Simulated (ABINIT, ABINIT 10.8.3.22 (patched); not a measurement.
# How slowly RPA converges: K2LiAlH6 (Fm-3m)

Aim: the RPA correlation energy of K2LiAlH6 (Fm-3m) as bands and response cutoff rise.

Calculated with ABINIT 10.8.3.22 (patched build); LDA and many-body steps on it, plane waves.

**1. Set-up**

Symmetry: Fm-3m, No. 225, cubic system. Conventional cell: a = 7.761 Å, b = 7.761 Å, c = 7.761 Å, α = 90.00°, β = 90.00°, γ = 90.00°. Nearest to K lie 12 H at 2.75 Å. Li has 6 H at 2.11 Å nearest. Nearest to Al lie 6 H at 1.77 Å. Nearest to H lie 1 Al at 1.77 Å and 1 Li at 2.11 Å and 4 H at 2.50 Å and 4 K at 2.75 Å. Farther neighbours are not listed.

The cell and positions are those that the Materials Project relaxed with its own functionals (PBE, PBE+U or r2SCAN), kept fixed.

**2. Empty states on the mesh, 2×2×2 mesh, 399 bands**

This step: ABINIT 10.8.3.22 (patched build); DFT, LDA, plane waves, norm-conserving pseudopotentials.

The sums over transitions need many empty states on a uniform mesh; this step solves for them.

The input, run.abi:

```
acell 3*1.0 Angstrom
rprim 
  -0.000000000000 3.880349530400 3.880349530400
  3.880349530400 0.000000000000 3.880349530400
  3.880349530400 3.880349530400 0.000000000000
ntypat 4
znucl 19 3 13 1
natom 10
typat 1 1 2 3 4 4 4 4 4 4
xred 
  0.750000000000 0.750000000000 0.750000000000
  0.250000000000 0.250000000000 0.250000000000
  0.500000000000 0.500000000000 0.500000000000
  0.000000000000 -0.000000000000 -0.000000000000
  0.772107360000 0.227892640000 0.227892640000
  0.772107360000 0.227892640000 0.772107360000
  0.227892640000 0.772107360000 0.772107360000
  0.227892640000 0.772107360000 0.227892640000
  0.227892640000 0.227892640000 0.772107360000
  0.772107360000 0.772107360000 0.227892640000
pp_dirpath "pseudos"
pseudos "K.upf, Li.upf, Al.upf, H.upf"
ecut 33
ngkpt 2 2 2
nshiftk 1
shiftk 0 0 0
kptopt 1
chksymbreak 0
iscf -2
irdden 1
istwfk *1
nband 399
nbdbuf 36
tolwfr 1e-09
nstep 60
prtvol 0
indata_prefix "in"
outdata_prefix "out"
tmpdata_prefix "tmp"
```

The run is started by

```console
abinit run.abi > log
```

Numbers of over 12 decimals in the logs are rounded to 6 here.

Output:

```text
.Version 10.8.3.22 of ABINIT. v10.8.2 released Aug 2026.

 Symmetries : space group Fm -3 m (#225); Bravais cF (face-center cubic)
[... echo of the input left out ...]
== DATASET  1 ==================================================================
-   mpi_nproc: 1, omp_nthreads: -1 (-1 if OMP is not activated)

--- !DatasetInfo
iteration_state: {dtset: 1, }
dimensions: {natom: 10, nkpt: 3, mband: 399, nsppol: 1, nspinor: 1, nspden: 1, mpw: 7144, }
cutoff_energies: {ecut:  33.0, pawecutdg:  -1.0, }
electrons: {nelect:   3.00000000E+01, charge:   0.00000000E+00, occopt:   1.00000000E+00, tsmear:   1.00000000E-02, }

 Real(R)+Recip(G) space primitive vectors, cartesian coordinates (Bohr,Bohr^-1):
 R(1)=  0.0000000  7.3327979  7.3327979  G(1)= -0.0681868  0.0681868  0.0681868
 R(2)=  7.3327979  0.0000000  7.3327979  G(2)=  0.0681868 -0.0681868  0.0681868
 R(3)=  7.3327979  7.3327979  0.0000000  G(3)=  0.0681868  0.0681868 -0.0681868
 Unit cell volume ucvol=  7.8856798E+02 bohr^3
 Angles (23,13,12)=  6.00000000E+01  6.00000000E+01  6.00000000E+01 degrees

 getcut: wavevector=  0.0000  0.0000  0.0000  ngfft=  54  54  54
         ecut(hartree)=     33.000   => boxcut(ratio)=   2.01435

--- Pseudopotential description ------------------------------------------------
- K Generated using ONCVPSP code by D. R. Hamann
- 19.00000   9.00000  180309                  znucl, zion, pspdat
12 -1012 2 -1 2170                            pspcod,pspxc,lmax,lloc,mmax
     nproj     2     2     2
  pspatm : epsatm=    8.21740868
         --- l  ekb(1:nproj) -->
             0   10.940065    0.829722
             1    4.437415    0.568178
             2   -3.386874   -1.066382
 pspatm: atomic psp has been read  and splines computed

- Li Generated using ONCVPSP code by D. R. Hamann
-  3.00000   3.00000  180309                  znucl, zion, pspdat
12 -1012 1 -1 1944                            pspcod,pspxc,lmax,lloc,mmax
     nproj     2     2     0
  pspatm : epsatm=    2.61415252
         --- l  ekb(1:nproj) -->
[...]
pspatm: atomic psp has been read  and splines computed

- Al Generated using ONCVPSP code by D. R. Hamann
- 13.00000   3.00000  180309                  znucl, zion, pspdat
12 -1012 2 -1 1854                            pspcod,pspxc,lmax,lloc,mmax
     nproj     2     2     2
  pspatm : epsatm=    0.57439143
         --- l  ekb(1:nproj) -->
[...]
pspatm: atomic psp has been read  and splines computed

- H Generated using ONCVPSP code by D. R. Hamann
-  1.00000   1.00000  180309                  znucl, zion, pspdat
12 -1012 1 -1 1180                            pspcod,pspxc,lmax,lloc,mmax
     nproj     2     1     0
  pspatm : epsatm=    0.35439867
         --- l  ekb(1:nproj) -->
[...]
1   -0.275071
 pspatm: atomic psp has been read  and splines computed

[...]
-3.7803E-01 -3.7803E-01 -3.7803E-01 -1.7227E-01 -2.6998E-02 -2.6998E-02
 -2.6998E-02  5.9855E-02  5.9855E-02  1.6004E-01  2.6981E-01  2.6981E-01
[...]
4.4299E+00  4.4714E+00  4.4714E+00  4.4715E+00  4.4831E+00  4.4832E+00
  4.4833E+00  4.4908E+00  4.4909E+00  4.4910E+00  4.4935E+00  4.4935E+00
[...]
prteigrs : prtvol=0 or 1, do not print more k-points.

--- !ResultsGS
iteration_state: {dtset: 1, }
comment   : Summary of ground state results
lattice_vectors:
- [ -0.0000000,   7.3327979,   7.3327979, ]
- [  7.3327979,   0.0000000,   7.3327979, ]
- [  7.3327979,   7.3327979,   0.0000000, ]
lattice_lengths: [  10.37014,   10.37014,   10.37014, ]
lattice_angles: [ 60.000,  60.000,  60.000, ] # degrees, (23, 13, 12)
lattice_volume:   7.8856798E+02
convergence: {deltae:  0.000E+00, res2:  0.000E+00, residm:  9.942E-10, diffor:  0.000E+00, }
etotal    :  -7.28856105E+01
entropy   :   0.00000000E+00
fermie    :   8.08655080E-02
cartesian_stress_tensor: null
pressure_GPa: null
xred      :
- [  7.5000E-01,   7.5000E-01,   7.5000E-01,  K]
- [  2.5000E-01,   2.5000E-01,   2.5000E-01,  K]
- [  5.0000E-01,   5.0000E-01,   5.0000E-01, Li]
- [  0.0000E+00,   0.0000E+00,   0.0000E+00, Al]
- [  7.7211E-01,   2.2789E-01,   2.2789E-01,  H]
- [  7.7211E-01,   2.2789E-01,   7.7211E-01,  H]
- [  2.2789E-01,   7.7211E-01,   7.7211E-01,  H]
- [  2.2789E-01,   7.7211E-01,   2.2789E-01,  H]
- [  2.2789E-01,   2.2789E-01,   7.7211E-01,  H]
- [  7.7211E-01,   7.7211E-01,   2.2789E-01,  H]
cartesian_forces: null
force_length_stats: {min: null, max: null, mean: null, }

 Integrated electronic density in atomic spheres:
 ------------------------------------------------
 Atom  Sphere_radius  Integrated_density
[...]
================================================================================

 ----iterations are completed or convergence reached----

 Mean square residual over all n,k,spin=   29.637E-11; max=  99.416E-11
 reduced coordinates (array xred) for   10 atoms
[...]
0.227892640000      0.227892640000      0.772107360000
       0.772107360000      0.772107360000      0.227892640000

 cartesian coordinates (angstrom) at end:
    1      5.820524     5.820524     5.820524
    2      1.940175     1.940175     1.940175
    3      3.880350     3.880350     3.880350
[...]
9      3.880350     3.880350     1.768606
   10      3.880350     3.880350     5.992093
 length scales=  1.889726125908  1.889726125908  1.889726125908 bohr
              =  1.000000000000  1.000000000000  1.000000000000 angstroms
 prteigrs : about to open file out_EIG
 Eigenvalues (hartree) for nkpt=   3  k points:
 kpt#   1, nband=399, wtk=  0.12500, kpt=  0.0000  0.0000  0.0000 (reduced coord)
[...]
4.39954    4.40441    4.40441    4.41367    4.41367    4.41367    4.42991    4.42991
   4.42991    4.47142    4.47143    4.47145    4.48315    4.48319    4.48330    4.49083
   4.49090    4.49104    4.49349    4.49352    4.49375    4.53864    4.54276
 prteigrs : prtvol=0 or 1, do not print more k-points.

== END DATASET(S) ==============================================================
================================================================================

 -outvars: echo values of variables after computation  --------
            nband         399
             nkpt           3
          spgroup         225
 [... the other variables as echoed above ...]

 Calculation completed.
```

Elapsed: 11 min, on 1 MPI rank of Arm Neoverse V1, shared host; peak memory 0.24 GiB.

Numbers from this step:

- gap: 2.154 eV
- k of the valence top: 0.5, 0.5, 0
- k of the conduction bottom: 0, 0, 0
- least direct gap: 2.726 eV
- k points computed: 3
- lowest point of the top converged band, above the valence top: 110.3419 eV

On this mesh the gap is 2.154 eV.

The density comes from a self-consistent run that is not shown.

**3. RPA energy: 2×2×2 mesh, 72 bands, screening to 43.5 eV**

The RPA dielectric matrix is built and inverted for each q.

This step: RPA screening on LDA, plane waves, norm-conserving pseudopotentials.

Changes to run.abi since step 2:

```diff
@@ -28,10 +28,15 @@
 chksymbreak 0
-iscf -2
-irdden 1
 istwfk *1
-nband 399
-nbdbuf 36
-tolwfr 1e-09
-nstep 60
-prtvol 0
+occopt 1
+irdwfk 1
+optdriver 3
+nband 72
+ecuteps 1.6
+inclvkb 2
+awtr 1
+symchi 1
+gwcalctyp 1
+nfreqre 0
+nfreqim 8
+gwrpacorr 1
 indata_prefix "in"
```

The run is started by

```console
abinit run.abi > log
```

Output:

```text
.Version 10.8.3.22 of ABINIT. v10.8.2 released Aug 2026.

 Symmetries : space group Fm -3 m (#225); Bravais cF (face-center cubic)
[... echo of the input left out ...]
== DATASET  1 ==================================================================
-   mpi_nproc: 1, omp_nthreads: -1 (-1 if OMP is not activated)

--- !DatasetInfo
iteration_state: {dtset: 1, }
dimensions: {natom: 10, nkpt: 3, mband: 72, nsppol: 1, nspinor: 1, nspden: 1, mpw: 7144, }
cutoff_energies: {ecut:  33.0, pawecutdg:  -1.0, }
electrons: {nelect:   3.00000000E+01, charge:   0.00000000E+00, occopt:   1.00000000E+00, tsmear:   1.00000000E-02, }

 SCREENING: Calculation of the susceptibility and dielectric matrices

 Based on a program developped by R.W. Godby, V. Olevano, G. Onida, and L. Reining.
 Incorporated in ABINIT by V. Olevano, G.-M. Rignanese, and M. Torrent.
.Using double precision arithmetic ; gwpc =  8

[... cell and pseudopotentials left out ...]
--------------------------------------------------------------------------------

 ==== K-mesh for the wavefunctions ====
 Number of points in the irreducible wedge :     3
[... list of points left out ...]
 Together with 48 symmetry operations and time-reversal symmetry
 yields     8 points in the full Brillouin Zone.

 ==== Q-mesh for the screening function ====
 Number of points in the irreducible wedge :     3
[... list of points left out ...]
 Together with 48 symmetry operations and time-reversal symmetry
 yields     8 points in the full Brillouin Zone.

 setmesh: FFT mesh size selected  =    36x   36x   36
          total number of points  =        46656

 vcoul_init : cutoff-mode = AUXILIARY_FUNCTION
 q-points for optical limit:   1
     1)      0.000010    0.000020    0.000030

- screening: taking advantage of time-reversal symmetry
- Maximum band index for partially occupied states nbvw = 15
- Remaining bands to be divided among processors   nbcw = 57
- Number of bands treated by each node ~57

 Number of electrons calculated from density =   30.0000; Expected =   30.0000
 average of density, n =  0.038044
 r_s =    1.8445
 omega_plasma =   18.8147 [eV]

 calculating chi0 at frequencies [eV] :
  1    0.000000E+00    0.000000E+00
  2    0.000000E+00    1.343289E+03
  3    0.000000E+00    2.404413E+02
[...]
8    0.000000E+00    3.079585E+00
  9    0.000000E+00    5.512287E-01

--------------------------------------------------------------------------------
  q-point number  1        q = ( 0.000000, 0.000000, 0.000000) [r.l.u.]
--------------------------------------------------------------------------------
[... chi0 elements left out ...]
  [... further frequencies ...]

 For q-point:  0.000010 0.000020 0.000030
  dielectric constant =   4.2491
  dielectric constant without local fields =   4.8218

  Average fulfillment of the sum rule on Im[epsilon] for q-point    1 :     58.25  [%]
[... wings left out ...]
  q-point number  2        q = ( 0.500000, 0.000000, 0.000000) [r.l.u.]
--------------------------------------------------------------------------------
[... chi0 elements left out ...]
  [... further frequencies ...]

  Average fulfillment of the sum rule on Im[epsilon] for q-point    2 :     65.44  [%]

 [... 1 further q-points ...]
```

The job ended after 38 s (1 MPI rank; peak memory 0.33 GiB).

This step gave:

```yaml
eps_infinity_with_local_fields_on_this_mesh_along_the_program_s_q_direction: 4.249
the_same_without_local_fields: 4.822
plasma_frequency: 18.81 eV
plane_waves_in_the_screening_matrix: 65
rpa_correlation_energy: -13.62 eV
```

Local fields lower ε∞ by 12 %. On a Γ-centred mesh this coarse the value itself is usually too large, while a short band sum pulls it down.

**4. RPA energy: 2×2×2 mesh, 138 bands, screening to 70.7 eV**

Changes to run.abi since step 3:

```diff
@@ -32,4 +32,4 @@
 optdriver 3
-nband 72
-ecuteps 1.6
+nband 138
+ecuteps 2.6
 inclvkb 2
```

The run is started by

```console
abinit run.abi > log
```

Output:

```text
.Version 10.8.3.22 of ABINIT. v10.8.2 released Aug 2026.

 Symmetries : space group Fm -3 m (#225); Bravais cF (face-center cubic)
[... echo of the input left out ...]
== DATASET  1 ==================================================================
-   mpi_nproc: 1, omp_nthreads: -1 (-1 if OMP is not activated)

--- !DatasetInfo
iteration_state: {dtset: 1, }
dimensions: {natom: 10, nkpt: 3, mband: 138, nsppol: 1, nspinor: 1, nspden: 1, mpw: 7144, }
cutoff_energies: {ecut:  33.0, pawecutdg:  -1.0, }
electrons: {nelect:   3.00000000E+01, charge:   0.00000000E+00, occopt:   1.00000000E+00, tsmear:   1.00000000E-02, }

 SCREENING: Calculation of the susceptibility and dielectric matrices

 Based on a program developped by R.W. Godby, V. Olevano, G. Onida, and L. Reining.
 Incorporated in ABINIT by V. Olevano, G.-M. Rignanese, and M. Torrent.
.Using double precision arithmetic ; gwpc =  8

[... cell and pseudopotentials left out ...]
--------------------------------------------------------------------------------

 ==== K-mesh for the wavefunctions ====
 Number of points in the irreducible wedge :     3
[...]
- Number of bands treated by each node ~123

 Number of electrons calculated from density =   30.0000; Expected =   30.0000
 average of density, n =  0.038044
 r_s =    1.8445
 omega_plasma =   18.8147 [eV]

 calculating chi0 at frequencies [eV] :
  1    0.000000E+00    0.000000E+00
  2    0.000000E+00    1.343289E+03
  3    0.000000E+00    2.404413E+02
[...]
8    0.000000E+00    3.079585E+00
  9    0.000000E+00    5.512287E-01

--------------------------------------------------------------------------------
  q-point number  1        q = ( 0.000000, 0.000000, 0.000000) [r.l.u.]
--------------------------------------------------------------------------------
[... chi0 elements left out ...]
  [... further frequencies ...]

 For q-point:  0.000010 0.000020 0.000030
  dielectric constant =   4.2485
  dielectric constant without local fields =   4.8273

  Average fulfillment of the sum rule on Im[epsilon] for q-point    1 :     71.00  [%]
[... wings left out ...]
  q-point number  2        q = ( 0.500000, 0.000000, 0.000000) [r.l.u.]
--------------------------------------------------------------------------------
[... chi0 elements left out ...]
  [... further frequencies ...]

  Average fulfillment of the sum rule on Im[epsilon] for q-point    2 :     74.93  [%]

 [... 1 further q-points ...]
```

Run time: 94 s. Hardware: 1 MPI rank; peak memory 0.49 GiB.

Numbers from this step:

```
ε∞ with local fields, on this mesh, along the program's q direction : 4.248
the same without local fields                                       : 4.827
plasma frequency                                                    : 18.81 eV
plane waves in the screening matrix                                 : 169
RPA correlation energy                                              : -22.34 eV
```

[end of part 1 of 2]

[Paths, hosts, dates, memory and timing lines, banners, echoed tables and standing remarks are left out of the program output.]

[Logs are printed without paths, hosts, clocks, repeated set-up lines and the standing remarks that a program may print on its own settings, such as how far it seeks lower states.]

[Runs of the session that timed out or met a known fault of the program may be left out.]

[Hosts, paths, dates, database ids (printed as entryN), source tags and the programs' standing remarks are cut or masked in the printed files.]

[G0W0 gaps are taken among the corrected bands and points alone; a level outside them can change the order at an edge.]

[Where the unnamed code stands beside ABINIT at settings called matched, ABINIT's density can come from a denser mesh and the files from another edition; pairs whose starting gaps differed by over 0.03 eV were left out, so agreement reads better than it is.]
